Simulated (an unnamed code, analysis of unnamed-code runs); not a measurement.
**Li2ZnCl4 (Fd-3m): Li_i (6-fold void), q = −1**

One charge state (−1) of a self-interstitial in Li2ZnCl4 (Fd-3m), run in a cell of 56 host atoms with 1 Li put in.

Calculated with the unnamed code; plane-wave PAW DFT, PBEsol; relaxation and single points of a defect supercell at fixed charge in a uniform background.

## (1) Set-up

The cell holds 57 atoms: 17 Li, 8 Zn and 32 Cl. Cell: a = 10.232 Å, b = 10.232 Å, c = 10.232 Å, α = 90.0°, β = 90.0°, γ = 90.0°. It derives from Li2ZnCl4 (space group Fd-3m). Nearest the centre at fractional (0.500, 0.500, 0.753): Li57 at 0.00 Å, Cl26 at 2.22 Å, Cl51 at 2.22 Å, Cl29 at 2.22 Å, Cl48 at 2.22 Å, Li12 at 2.23 Å, Li1 at 2.23 Å, Zn20 at 2.52 Å. The cell carries charge −1.

The host's dielectric constants go in as inputs: 3.24 for the electrons alone, 8.04 with the ions, from a response run on this crystal (DFPT, PBEsol) at that run's own cell.

The cell's shortest repeat is 10.2 Å.

The run is spin-polarised, with the moment locked to 2 μB.

## (2) Relaxing the atoms, PBEsol

Random displacements of about 0.05 Å break the site symmetry at the start, so that the relaxation can reach a distorted minimum if there is one. Forces are taken at the zone centre alone. The cell holds 1 electron more than the neutral one, with a uniform background that keeps it neutral on the whole. The moment is locked at 2 μB to get this spin state; other moments, where tried, are runs of their own.

qm1_M2.relax_smeared/input.yaml

```yaml
crystal:
  lattice:
    - [10.23227833, 0.0, 0.0]
    - [0.0, 10.23227833, 0.0]
    - [0.0, 0.0, 10.23227833]
  atoms:
    - { symbol: Li, position: [0.375, 0.375, 0.625] }
    - { symbol: Li, position: [0.375, 0.875, 0.125] }
    - { symbol: Li, position: [0.875, 0.375, 0.125] }
    - { symbol: Li, position: [0.875, 0.875, 0.625] }
    - { symbol: Li, position: [0.375, 0.125, 0.875] }
    - { symbol: Li, position: [0.375, 0.625, 0.375] }
    - { symbol: Li, position: [0.875, 0.125, 0.375] }
    - { symbol: Li, position: [0.875, 0.625, 0.875] }
    - { symbol: Li, position: [0.125, 0.125, 0.625] }
    - { symbol: Li, position: [0.125, 0.625, 0.125] }
    - { symbol: Li, position: [0.625, 0.125, 0.125] }
    - { symbol: Li, position: [0.625, 0.625, 0.625] }
    - { symbol: Li, position: [0.125, 0.375, 0.875] }
    - { symbol: Li, position: [0.125, 0.875, 0.375] }
    - { symbol: Li, position: [0.625, 0.375, 0.375] }
    - { symbol: Li, position: [0.625, 0.875, 0.875] }
    - { symbol: Zn, position: [0.0, 0.0, 0.0] }
    - { symbol: Zn, position: [0.0, 0.5, 0.5] }
    - { symbol: Zn, position: [0.5, 0.0, 0.5] }
    - { symbol: Zn, position: [0.5, 0.5, 0.0] }
    - { symbol: Zn, position: [0.25, 0.25, 0.25] }
    - { symbol: Zn, position: [0.25, 0.75, 0.75] }
    - { symbol: Zn, position: [0.75, 0.25, 0.75] }
    - { symbol: Zn, position: [0.75, 0.75, 0.25] }
    - { symbol: Cl, position: [0.37837204, 0.12162796, 0.12162796] }
    - { symbol: Cl, position: [0.37837204, 0.62162796, 0.62162796] }
    - { symbol: Cl, position: [0.87837204, 0.12162796, 0.62162796] }
    - { symbol: Cl, position: [0.87837204, 0.62162796, 0.12162796] }
    - { symbol: Cl, position: [0.37162796, 0.37162796, 0.87162796] }
    - { symbol: Cl, position: [0.37162796, 0.87162796, 0.37162796] }
    - { symbol: Cl, position: [0.87162796, 0.37162796, 0.37162796] }
    - { symbol: Cl, position: [0.87162796, 0.87162796, 0.87162796] }
    - { symbol: Cl, position: [0.37837204, 0.37837204, 0.37837204] }
    - { symbol: Cl, position: [0.37837204, 0.87837204, 0.87837204] }
    - { symbol: Cl, position: [0.87837204, 0.37837204, 0.87837204] }
    - { symbol: Cl, position: [0.87837204, 0.87837204, 0.37837204] }
    - { symbol: Cl, position: [0.37162796, 0.12837204, 0.62837204] }
    - { symbol: Cl, position: [0.37162796, 0.62837204, 0.12837204] }
    - { symbol: Cl, position: [0.87162796, 0.12837204, 0.12837204] }
    - { symbol: Cl, position: [0.87162796, 0.62837204, 0.62837204] }
    - { symbol: Cl, position: [0.12837204, 0.37162796, 0.62837204] }
    - { symbol: Cl, position: [0.12837204, 0.87162796, 0.12837204] }
    - { symbol: Cl, position: [0.62837204, 0.37162796, 0.12837204] }
    - { symbol: Cl, position: [0.62837204, 0.87162796, 0.62837204] }
    - { symbol: Cl, position: [0.12837204, 0.12837204, 0.87162796] }
    - { symbol: Cl, position: [0.12837204, 0.62837204, 0.37162796] }
    - { symbol: Cl, position: [0.62837204, 0.12837204, 0.37162796] }
    - { symbol: Cl, position: [0.62837204, 0.62837204, 0.87162796] }
    - { symbol: Cl, position: [0.12162796, 0.37837204, 0.12162796] }
    - { symbol: Cl, position: [0.12162796, 0.87837204, 0.62162796] }
    - { symbol: Cl, position: [0.62162796, 0.37837204, 0.62162796] }
    - { symbol: Cl, position: [0.62162796, 0.87837204, 0.12162796] }
    - { symbol: Cl, position: [0.12162796, 0.12162796, 0.37837204] }
    - { symbol: Cl, position: [0.12162796, 0.62162796, 0.87837204] }
    - { symbol: Cl, position: [0.62162796, 0.12162796, 0.87837204] }
    - { symbol: Cl, position: [0.62162796, 0.62162796, 0.37837204] }
    - { symbol: Li, position: [0.5, 0.5, 0.753276] }
  host:
    repeats: [1, 1, 1]
    atoms:
      - { symbol: Li, position: [0.375, 0.375, 0.625] }
      - { symbol: Li, position: [0.375, 0.875, 0.125] }
      # ... 54 more atoms of the perfect host
total_charge: -1
basis:
  ecutwfc: 420
  xc_grid: 2
hamiltonian:
  xc: pbesol
  pseudopotentials: { kind: paw, paw: { folder: soft_1 }, xc_functional: pbe }
kpoints:
  mp_grid: { grid: [1, 1, 1] }
magnetization:
  spin_polarized: true
  initial_magnetization: 2
  spin_locking: { lock_magnetization: hard }
scf:
  occupations: { method: fermi_dirac, width: 0.01 }
  max_iter: 80
output:
  forces: true
  charged_corrections:
    epsilon: 3.24
    static_epsilon: 8.04
    defect_position: [0.5, 0.5, 0.753276]
relax:
  f_tol: 0.01
  max_steps: 80
  random_displacement: { amplitude: 0.05, seed: 5931 }
checkpoint:
  write: "../qm1_M2.relax_smeared.run"
  compress: false
  write_wavefunctions: true
  write_every: 100000
```

Run with:

```
$ dft run input.yaml --threads 4 --pin off --max-ram 7536MiB --backend cpu --events-out ev --progress --plain --runs-dir out
```

Numbers of over 12 decimals in the logs are rounded to 6 here.

The program printed:

```text
[... repeated set-up lines and file paths are left out, and long positions are rounded to six places ...]
Engine: dft, aarch64-unknown-linux-gnu
Pseudopotentials: kind: paw
Pseudopotential: Li, paw, valence charge 3, recommended cutoff 420 eV (normal), soft_1/Li.paw
Pseudopotential: Zn, paw, valence charge 12, recommended cutoff 420 eV (normal), soft_1/Zn.paw
Pseudopotential: Cl, paw, valence charge 7, recommended cutoff 420 eV (normal), soft_1/Cl.paw
Functional definition: PBEsol
  exchange = pbesol_x
  correlation = pbesol_c
Crystal: 57 atoms, lattice volume = 1071.315 Å³
Basis set: ecut = 420 eV, 20863 PW (Γ), exchange–correlation on 144×144×144 points (8 copies of the dense FFT grid, shifted against one another)
Bands: 244, of which v1, the nominal top of the filled ones, is band 186 counted from 1 (185 counted from 0)
Symmetry: 1 space group operations
k-points: 1
Non-local potential: Li, projectors of the file, l = 0: 3, l = 1: 2, l = 2: 1
Non-local potential: Zn, projectors of the file, l = 0: 2, l = 1: 2, l = 2: 3, l = 3: 1
Non-local potential: Cl, projectors of the file, l = 0: 2, l = 1: 2, l = 2: 1
PAW form: soft (Blöchl's): semilocal exchange-correlation on the pseudo side does not see the compensation charge
PAW frozen core: Zn, regenerated for the run's functional, and the local potential with it (the file was generated under x = pbe(κ = 0.804, μ = 0.219515), c = pbe(β = 0.066725))
PAW frozen core: Cl, regenerated for the run's functional, and the local potential with it (the file was generated under x = pbe(κ = 0.804, μ = 0.219515), c = pbe(β = 0.066725))
PAW one-centre angular grid: Li, 110 points (default); XC on 64 Gauss nodes
PAW one-centre angular grid: Zn, 590 points (default); XC on 64 Gauss nodes
PAW one-centre angular grid: Cl, 110 points (default); XC on 64 Gauss nodes
Initial density: superposition of atomic densities (chi_scale 0.1, normalization cell, long waves kept (reshape's long-wave potential 0.23 eV rms))
Starting moments: Σ|m| = 2 μB on 57 of 57 sites
Initial wavefunctions: pseudopotential atomic-orbital guess
Functional: x = pbesol(κ = 0.804, μ = 0.123457), c = pbesol(β = 0.046)
SCF iter   1: F=—  HF=-63738.078863 eV  |F-HF|=—  |Δ(HF+E_count)|=         —  Δρ=4.13e-2 (↑3.87e-2 ↓4.13e-2)  dr2=4.70e1  dr2_m=7.55e-2  M=2.000 μB ∫|m|=2.005 μB  β_m=0.30  ethr=3.10e-3  ⟨swp⟩=9.0  Hψ=2756  notcnv=0  defer=66
preconditioner: auto → Resta (q_TF=auto, 2.287 Å⁻¹)  ε∞=3.4  [insulator: Δε(μ)=1.218 eV  Ē_g=13.480 eV  σ=0.010 eV  W_gap=1.00  n_scr=202 (ndim 8)  ℏωp=20.9 eV  f_vac=0.000  D(μ)=0.00/eV (n_scr^D=0)  ε∞_Penn≈3.4]
spin=Collinear: Resta preconditioning applied to the charge; magnetization (m = ρ↑ − ρ↓) channel mixes plain (no charge-response kernel on spin).
SCF iter   2: F=—  HF=-63725.229123 eV  |F-HF|=—  |Δ(HF+E_count)|=    1.28e1  Δρ=1.92e-2 (↑1.69e-2 ↓1.92e-2)  dr2=1.17e1  dr2_m=3.84e-2  M=2.000 μB ∫|m|=2.014 μB  β_m=0.41  ethr=3.10e-3  ⟨swp⟩=3.0  Hψ=862  notcnv=0  defer=103
SCF iter   3: F=—  HF=-63721.424573 eV  |F-HF|=—  |Δ(HF+E_count)|=    3.80e0  Δρ=5.11e-3 (↑4.09e-3 ↓5.11e-3)  dr2=1.14e0  dr2_m=8.72e-3  M=2.000 μB ∫|m|=2.065 μB  β_m=0.54  ethr=3.10e-3  ⟨swp⟩=3.5  Hψ=684  notcnv=0  defer=103
SCF iter   4: F=—  HF=-63721.320170 eV  |F-HF|=—  |Δ(HF+E_count)|=   1.04e-1  Δρ=2.21e-3 (↑2.21e-3 ↓1.95e-3)  dr2=1.64e-1  dr2_m=1.34e-3  M=2.000 μB ∫|m|=2.102 μB  β_m=0.77  ethr=3.07e-4  ⟨swp⟩=4.0  Hψ=877  notcnv=0  defer=99
SCF iter   5: F=—  HF=-63721.422476 eV  |F-HF|=—  |Δ(HF+E_count)|=   1.02e-1  Δρ=6.39e-4 (↑5.72e-4 ↓6.39e-4)  dr2=1.05e-2  dr2_m=8.81e-5  M=2.000 μB ∫|m|=2.136 μB  β_m=0.81  ethr=4.40e-5  ⟨swp⟩=3.0  Hψ=755  notcnv=0  defer=99
SCF iter   6: F=—  HF=-63721.423926 eV  |F-HF|=—  |Δ(HF+E_count)|=   1.45e-3  Δρ=4.27e-4 (↑4.27e-4 ↓3.98e-4)  dr2=4.06e-3  dr2_m=1.83e-5  M=2.000 μB ∫|m|=2.139 μB  β_m=0.66  ethr=2.82e-6  ⟨swp⟩=3.0  Hψ=684  notcnv=0  defer=99
SCF iter   7: F=—  HF=-63721.422598 eV  |F-HF|=—  |Δ(HF+E_count)|=   1.33e-3  Δρ=1.39e-4 (↑1.39e-4 ↓1.06e-4)  dr2=4.25e-4  dr2_m=6.56e-6  M=2.000 μB ∫|m|=2.139 μB  β_m=0.75  ethr=1.09e-6  ⟨swp⟩=2.0  Hψ=765  notcnv=0  defer=99
SCF iter   8: F=—  HF=-63721.423824 eV  |F-HF|=—  |Δ(HF+E_count)|=   1.23e-3  Δρ=3.19e-5 (↑3.19e-5 ↓2.76e-5)  dr2=4.10e-5  dr2_m=3.13e-7  M=2.000 μB ∫|m|=2.140 μB  β_m=0.83  ethr=1.14e-7  ⟨swp⟩=2.0  Hψ=683  notcnv=0  defer=99
SCF iter   9: F=—  HF=-63721.423884 eV  |F-HF|=—  |Δ(HF+E_count)|=   6.07e-5  Δρ=1.05e-5 (↑1.05e-5 ↓1.03e-5)  dr2=3.38e-6  dr2_m=1.43e-8  M=2.000 μB ∫|m|=2.140 μB  β_m=0.83  ethr=1.10e-8  ⟨swp⟩=2.0  Hψ=695  notcnv=0  defer=99
SCF iter  10: F=-63721.423884 eV  HF=-63721.423887 eV  |F-HF|=2.64e-6  |Δ(HF+E_count)|=   2.49e-6  Δρ=9.26e-6 (↑9.26e-6 ↓9.04e-6)  dr2=1.99e-6  dr2_m=2.26e-9  M=2.000 μB ∫|m|=2.140 μB  ethr=6.72e-10  ⟨swp⟩=4.0  Hψ=1479  notcnv=0
SCF 1 converged in 10 iterations: F = -63721.423884 eV  dr2 = 1.99e-6
  greatest PAW one-centre occupation: 1.000 electrons in one spin orbital (limit 2), on the Li atom at site 56 (counted from 0), in its partial waves of l = 0
relax step   1: F+E_penalty+E_count = -63721.42388409 eV  Δ(F+E_penalty+E_count) = +0.000e0 eV  max|allowed force component| = 1.271e0 eV/Å  Δτ_max = 0.0000 Å  (10 SCF iters, dr2 threshold 2.50e-6 eV, accepted)
[... the SCF cycles and remarks between the steps are left out from here to the last step ...]
relax step   2: F+E_penalty+E_count = -63722.26934009 eV  Δ(F+E_penalty+E_count) = -8.455e-1 eV  max|allowed force component| = 7.700e-1 eV/Å  Δτ_max = 0.1791 Å  (6 SCF iters, dr2 threshold 1.00e-4 eV, accepted)
relax step   3: F+E_penalty+E_count = -63722.61310013 eV  Δ(F+E_penalty+E_count) = -3.438e-1 eV  max|allowed force component| = 2.362e-1 eV/Å  Δτ_max = 0.1983 Å  (6 SCF iters, dr2 threshold 3.71e-5 eV, accepted)
relax step   4: F+E_penalty+E_count = -63722.68134396 eV  Δ(F+E_penalty+E_count) = -6.824e-2 eV  max|allowed force component| = 2.370e-1 eV/Å  Δτ_max = 0.2000 Å  (9 SCF iters, dr2 threshold 5.25e-6 eV, accepted)
relax step   5: F+E_penalty+E_count = -63722.68465685 eV  Δ(F+E_penalty+E_count) = -3.313e-3 eV  max|allowed force component| = 2.011e-1 eV/Å  Δτ_max = 0.0108 Å  (5 SCF iters, dr2 threshold 5.28e-6 eV, accepted)
relax step   6: F+E_penalty+E_count = -63722.64736160 eV  Δ(F+E_penalty+E_count) = +3.730e-2 eV  max|allowed force component| = 3.832e-1 eV/Å  Δτ_max = 0.1902 Å  (7 SCF iters, dr2 threshold 2.91e-5 eV, rejected (line search))
relax step   7: F+E_penalty+E_count = -63722.69696799 eV  Δ(F+E_penalty+E_count) = -1.231e-2 eV  max|allowed force component| = 4.031e-2 eV/Å  Δτ_max = 0.0940 Å  (9 SCF iters, accepted)
relax step   8: F+E_penalty+E_count = -63722.70311180 eV  Δ(F+E_penalty+E_count) = -6.144e-3 eV  max|allowed force component| = 2.847e-2 eV/Å  Δτ_max = 0.0633 Å  (10 SCF iters, dr2 threshold 1.02e-7 eV, accepted)
SCF iter   1: F=—  HF=-63722.703038 eV  |F-HF|=—  |Δ(HF+E_count)|=         —  Δρ=2.48e-4 (↑2.05e-4 ↓2.48e-4)  dr2=1.38e-3  dr2_m=2.67e-5  M=2.000 μB ∫|m|=2.130 μB  β_m=0.30  ethr=6.15e-6  ⟨swp⟩=6.0  Hψ=1676  notcnv=0  defer=99
SCF iter   2: F=—  HF=-63722.702891 eV  |F-HF|=—  |Δ(HF+E_count)|=   1.47e-4  Δρ=1.76e-4 (↑1.42e-4 ↓1.76e-4)  dr2=6.38e-4  dr2_m=1.33e-5  M=2.000 μB ∫|m|=2.130 μB  β_m=0.62  ethr=3.71e-7  ⟨swp⟩=2.0  Hψ=666  notcnv=0  defer=99
SCF iter   3: F=—  HF=-63722.702810 eV  |F-HF|=—  |Δ(HF+E_count)|=   8.14e-5  Δρ=2.99e-5 (↑2.43e-5 ↓2.99e-5)  dr2=2.19e-5  dr2_m=2.12e-7  M=2.000 μB ∫|m|=2.130 μB  β_m=0.59  ethr=1.71e-7  ⟨swp⟩=2.0  Hψ=720  notcnv=0  defer=99
SCF iter   4: F=—  HF=-63722.703741 eV  |F-HF|=—  |Δ(HF+E_count)|=   9.32e-4  Δρ=1.35e-5 (↑1.35e-5 ↓1.18e-5)  dr2=5.60e-6  dr2_m=7.40e-8  M=2.000 μB ∫|m|=2.131 μB  β_m=0.64  ethr=5.89e-9  ⟨swp⟩=2.0  Hψ=672  notcnv=0  defer=99
SCF iter   5: F=—  HF=-63722.703741 eV  |F-HF|=—  |Δ(HF+E_count)|=   4.84e-7  Δρ=3.95e-6 (↑3.95e-6 ↓3.75e-6)  dr2=7.27e-7  dr2_m=9.09e-9  M=2.000 μB ∫|m|=2.131 μB  β_m=0.72  ethr=1.51e-9  ⟨swp⟩=2.5  Hψ=636  notcnv=0  defer=99
iter 6 did not close the SCF: its close was put off for a magnetic moment that had not settled (scf_convergence_deferred on its scf_iter line)
SCF iter   6: F=-63722.703741 eV  HF=-63722.703741 eV  |F-HF|=6.08e-9  |Δ(HF+E_count)|=   3.43e-8  Δρ=9.78e-7 (↑9.40e-7 ↓9.78e-7)  dr2=4.38e-8  dr2_m=5.81e-10  M=2.000 μB ∫|m|=2.131 μB  β_m=0.83  ethr=2.69e-11  ⟨swp⟩=2.5  Hψ=1679  notcnv=0
SCF iter   7: F=-63722.703741 eV  HF=-63722.703741 eV  |F-HF|=3.19e-9  |Δ(HF+E_count)|=   1.68e-8  Δρ=4.13e-7 (↑4.13e-7 ↓3.88e-7)  dr2=5.05e-9  dr2_m=2.76e-11  M=2.000 μB ∫|m|=2.131 μB  ethr=1.18e-11  ⟨swp⟩=2.0  Hψ=1259  notcnv=0
SCF 9 converged in 7 iterations: F = -63722.703741 eV  dr2 = 5.05e-9
relax step   9: F+E_penalty+E_count = -63722.70374083 eV  Δ(F+E_penalty+E_count) = -6.290e-4 eV  max|allowed force component| = 7.909e-3 eV/Å  Δτ_max = 0.0096 Å  (7 SCF iters, accepted)
NSCF: frozen V_eff on 1 k-points
the band table was solved once a step of the walk had ended and its energy, with any forces and stress, was formed, with the checks that follow a solve (2483 applications of the Hamiltonian). They found nothing against the state; [...]
SCF converged after 7 iterations
Stability checked in part: among states of this total moment the steps that led to this state did not find it unstable. No probe was made; neither looks for a lower state of another moment (fixed_total_moment; see scf.lower_state_search)
Magnetization: 2.0000 μB (187.0000 up, 185.0000 down)
Absolute magnetization: 2.1539 μB (∫|ρ↑−ρ↓|, with the PAW one-centre terms)
Spin contamination: 0.0021 ħ² per cell (⟨S²⟩ above its minimum at these occupations)
Per-site moments (μB) at R_I (Å): [(0.00404912, 0.975169), (0.00454626, 1.010262), (0.00454938, 1.010260), [... 54 left out ...]
Free energy (F): -63722.703741 eV
Harris-Foulkes:  -63722.703741 eV  (|F-HF|=3.19e-9)
Internal energy: -63722.703741 eV  (E = F + TS)
E sigma→0 (E₀):  -63722.703741 eV
Fermi energy:    6.168920 (↑ 6.785305, ↓ 4.154153) eV
--- Per-component energies (eV) ---
  E_band       = -2141.450723
  E_kinetic    = 6368.123666
  E_local      = -27922.677661  (includes V_loc(G=0)·N_el)
  E_nonlocal   = 7274.102699
  E_hartree    = 10118.603436
  E_xc         = -4191.572556
  E_vxc        = -4339.110467  (∫ρ·V_xc dr)
  E_paw        = -35810.686304  (= ΣΔE_a)
  E_vpaw       = -3759.101442  (= ΣTr[D̂ρ^β])
  E_aug_tail   = 0.005854  (compensation charges beyond the density's cutoff)
  E_ewald      = -19567.491552
  E_core_change = 8.888677  (= ΣΔE_core)
  E_smearing   = -0.000000  (= −TS)
  E_closure    = -0.000000  (closes the sum)
  E_deformation_potential = -10.913734  (in the stress; not in F)
  Σ components = -63722.703741   (vs F -63722.703741, Δ=0.00e0)
--- Forces (eV/Å), atoms counted from 1 ---
  atom   1  Li    -0.00008387    -0.00013666     0.00032960
  atom   2  Li     0.00048302     0.00093997     0.00108088
  [... 9 atoms left out ...]
  atom  12  Li     0.00017163     0.00001127     0.00041951
  [... 7 atoms left out ...]
  atom  20  Zn     0.00081842     0.00074868     0.00790942
  [... 1 atom left out ...]
  atom  22  Zn    -0.00110263     0.00098993    -0.00130728
  atom  23  Zn    -0.00069232     0.00061718    -0.00176999
  [... 2 atoms left out ...]
  atom  26  Cl    -0.00095873     0.00109005    -0.00467006
  [... 2 atoms left out ...]
  atom  29  Cl    -0.00195591    -0.00357188     0.00020559
  [... 18 atoms left out ...]
  atom  48  Cl     0.00296844     0.00181677     0.00156213
  [... 2 atoms left out ...]
  atom  51  Cl     0.00287507    -0.00269733    -0.00200674
  [... 5 atoms left out ...]
  atom  57  Li     0.00079712    -0.00112508    -0.00445607
  max |Σ_I F_I| component: 3.29e-6 eV/Å
--- Charged-cell corrections in eV (Makov–Payne, q = -1.000 e, ε = 8.040) ---
  F (periodic)     = -63722.703741  (uncorrected; the corrections below are reported, never added to it)
  E_corr1          = +0.248312  (monopole, q²α_M/2εL)
  F Makov-Payne    = -63722.455429  (F + E_corr1; no measured alignment; for a localised charge, not one spread in a band: unchecked)
  no potential alignment in this run, which stands beside a crystal: run the host's input off dft write-host-input, and read the two finished runs by dft place-levels (neither reads a slab, a wire or a sheet, whose cell leaves a vacuum)
--- Band table (eV) ---
  k-point 0 ↑: bands = ["-40.7276", "-40.7269", "-40.5684", "-40.5675", [... 236 left out ...] "11.9661", "11.9889", "12.0649", "12.1783"]
  k-point 0 ↓: bands = ["-40.7230", "-40.7223", "-40.5644", "-40.5635", [... 236 left out ...] "12.0335", "12.0435", "12.1063", "12.2300"]
--- Relaxed structure (9 steps of the walk, 8 accepted, 0 SCFs on fresh bases) ---
  F+E_penalty+E_count = -63722.70374083 eV   max|allowed force component| = 7.909e-3 eV/Å
  atoms:
    - { symbol: Li, position: [0.354949, 0.354403, 0.603771] }
    - { symbol: Li, position: [0.374636, 0.877960, 0.125525] }
    [... 9 atoms left out ...]
    - { symbol: Li, position: [0.645245, 0.644685, 0.603794] }
    [... 7 atoms left out ...]
    - { symbol: Zn, position: [0.500018, 0.499464, 0.030104] }
    [... 1 atom left out ...]
    - { symbol: Zn, position: [0.247014, 0.752622, 0.753059] }
    - { symbol: Zn, position: [0.753119, 0.246506, 0.753038] }
    [... 2 atoms left out ...]
    - { symbol: Cl, position: [0.382033, 0.617568, 0.622715] }
    [... 2 atoms left out ...]
    - { symbol: Cl, position: [0.358325, 0.357936, 0.861642] }
    [... 18 atoms left out ...]
    - { symbol: Cl, position: [0.641728, 0.641310, 0.861551] }
    [... 2 atoms left out ...]
    - { symbol: Cl, position: [0.617915, 0.381674, 0.622717] }
    [... 5 atoms left out ...]
    - { symbol: Li, position: [0.499954, 0.499693, 0.773447] }
```

Run time: 1.9 min. Hardware: 4 threads of Arm Neoverse V1, shared host; peak memory 1.7 GiB; 7.5 min of CPU time.

Relaxation path:

| step | energy less that of the first step (eV) | largest force component (eV/Å) |
| --- | --- | --- |
| 1 | 0.0000 | 1.2709 |
| 2 | -0.8455 | 0.7700 |
| 3 | -1.1892 | 0.2362 |
| 4 | -1.2575 | 0.2370 |
| 5 | -1.2608 | 0.2011 |
| 6 | -1.2235 | 0.3832 |
| 7 | -1.2731 | 0.0403 |
| 8 | -1.2792 | 0.0285 |
| 9 | -1.2799 | 0.0079 |

Relaxation step 6 was tried and not accepted.

The atoms that moved most (Å, from the sites as typed, ahead of the random displacement, the mean shift of all atoms taken out):

| atom | dx | dy | dz | length |
| --- | --- | --- | --- | --- |
| Li12 | 0.207 | 0.206 | -0.220 | 0.365 |
| Li1 | -0.206 | -0.206 | -0.220 | 0.365 |
| Zn20 | 0.000 | -0.001 | 0.305 | 0.305 |
| Cl48 | 0.136 | 0.137 | -0.106 | 0.220 |
| Cl29 | -0.137 | -0.136 | -0.105 | 0.219 |
| Cl43 | 0.120 | -0.120 | 0.139 | 0.219 |
| Cl38 | -0.120 | 0.120 | 0.138 | 0.219 |
| Li57 | -0.001 | 0.001 | 0.203 | 0.203 |

The largest force component ends at 0.0079 eV/Å, within the tolerance of 0.01 eV/Å. The energy fell by 1.28 eV, counted from the randomly displaced start.

Neighbours of Li57 at the end:

| atom | distance (Å) |
| --- | --- |
| Cl48 | 2.240 |
| Cl29 | 2.240 |
| Cl26 | 2.300 |
| Cl51 | 2.301 |
| Zn20 | 2.626 |
| Li12 | 2.725 |
| Li1 | 2.725 |
| Zn22 | 3.666 |
| Zn23 | 3.670 |

[end of part 1 of 2]

[Logs are printed without paths, hosts, clocks, repeated set-up lines and the standing remarks that a program may print on its own settings, such as how far it seeks lower states.]

[Hosts, paths, dates, database ids (printed as entryN), source tags and the programs' standing remarks are cut or masked in the printed files.]

[A defect's name tells the site on which it was built; relaxed atoms can leave that site.]

[For some hosts the program warned that the k-mesh of the response run may be too coarse for force constants and the static dielectric constant; such warnings are not shown here.]
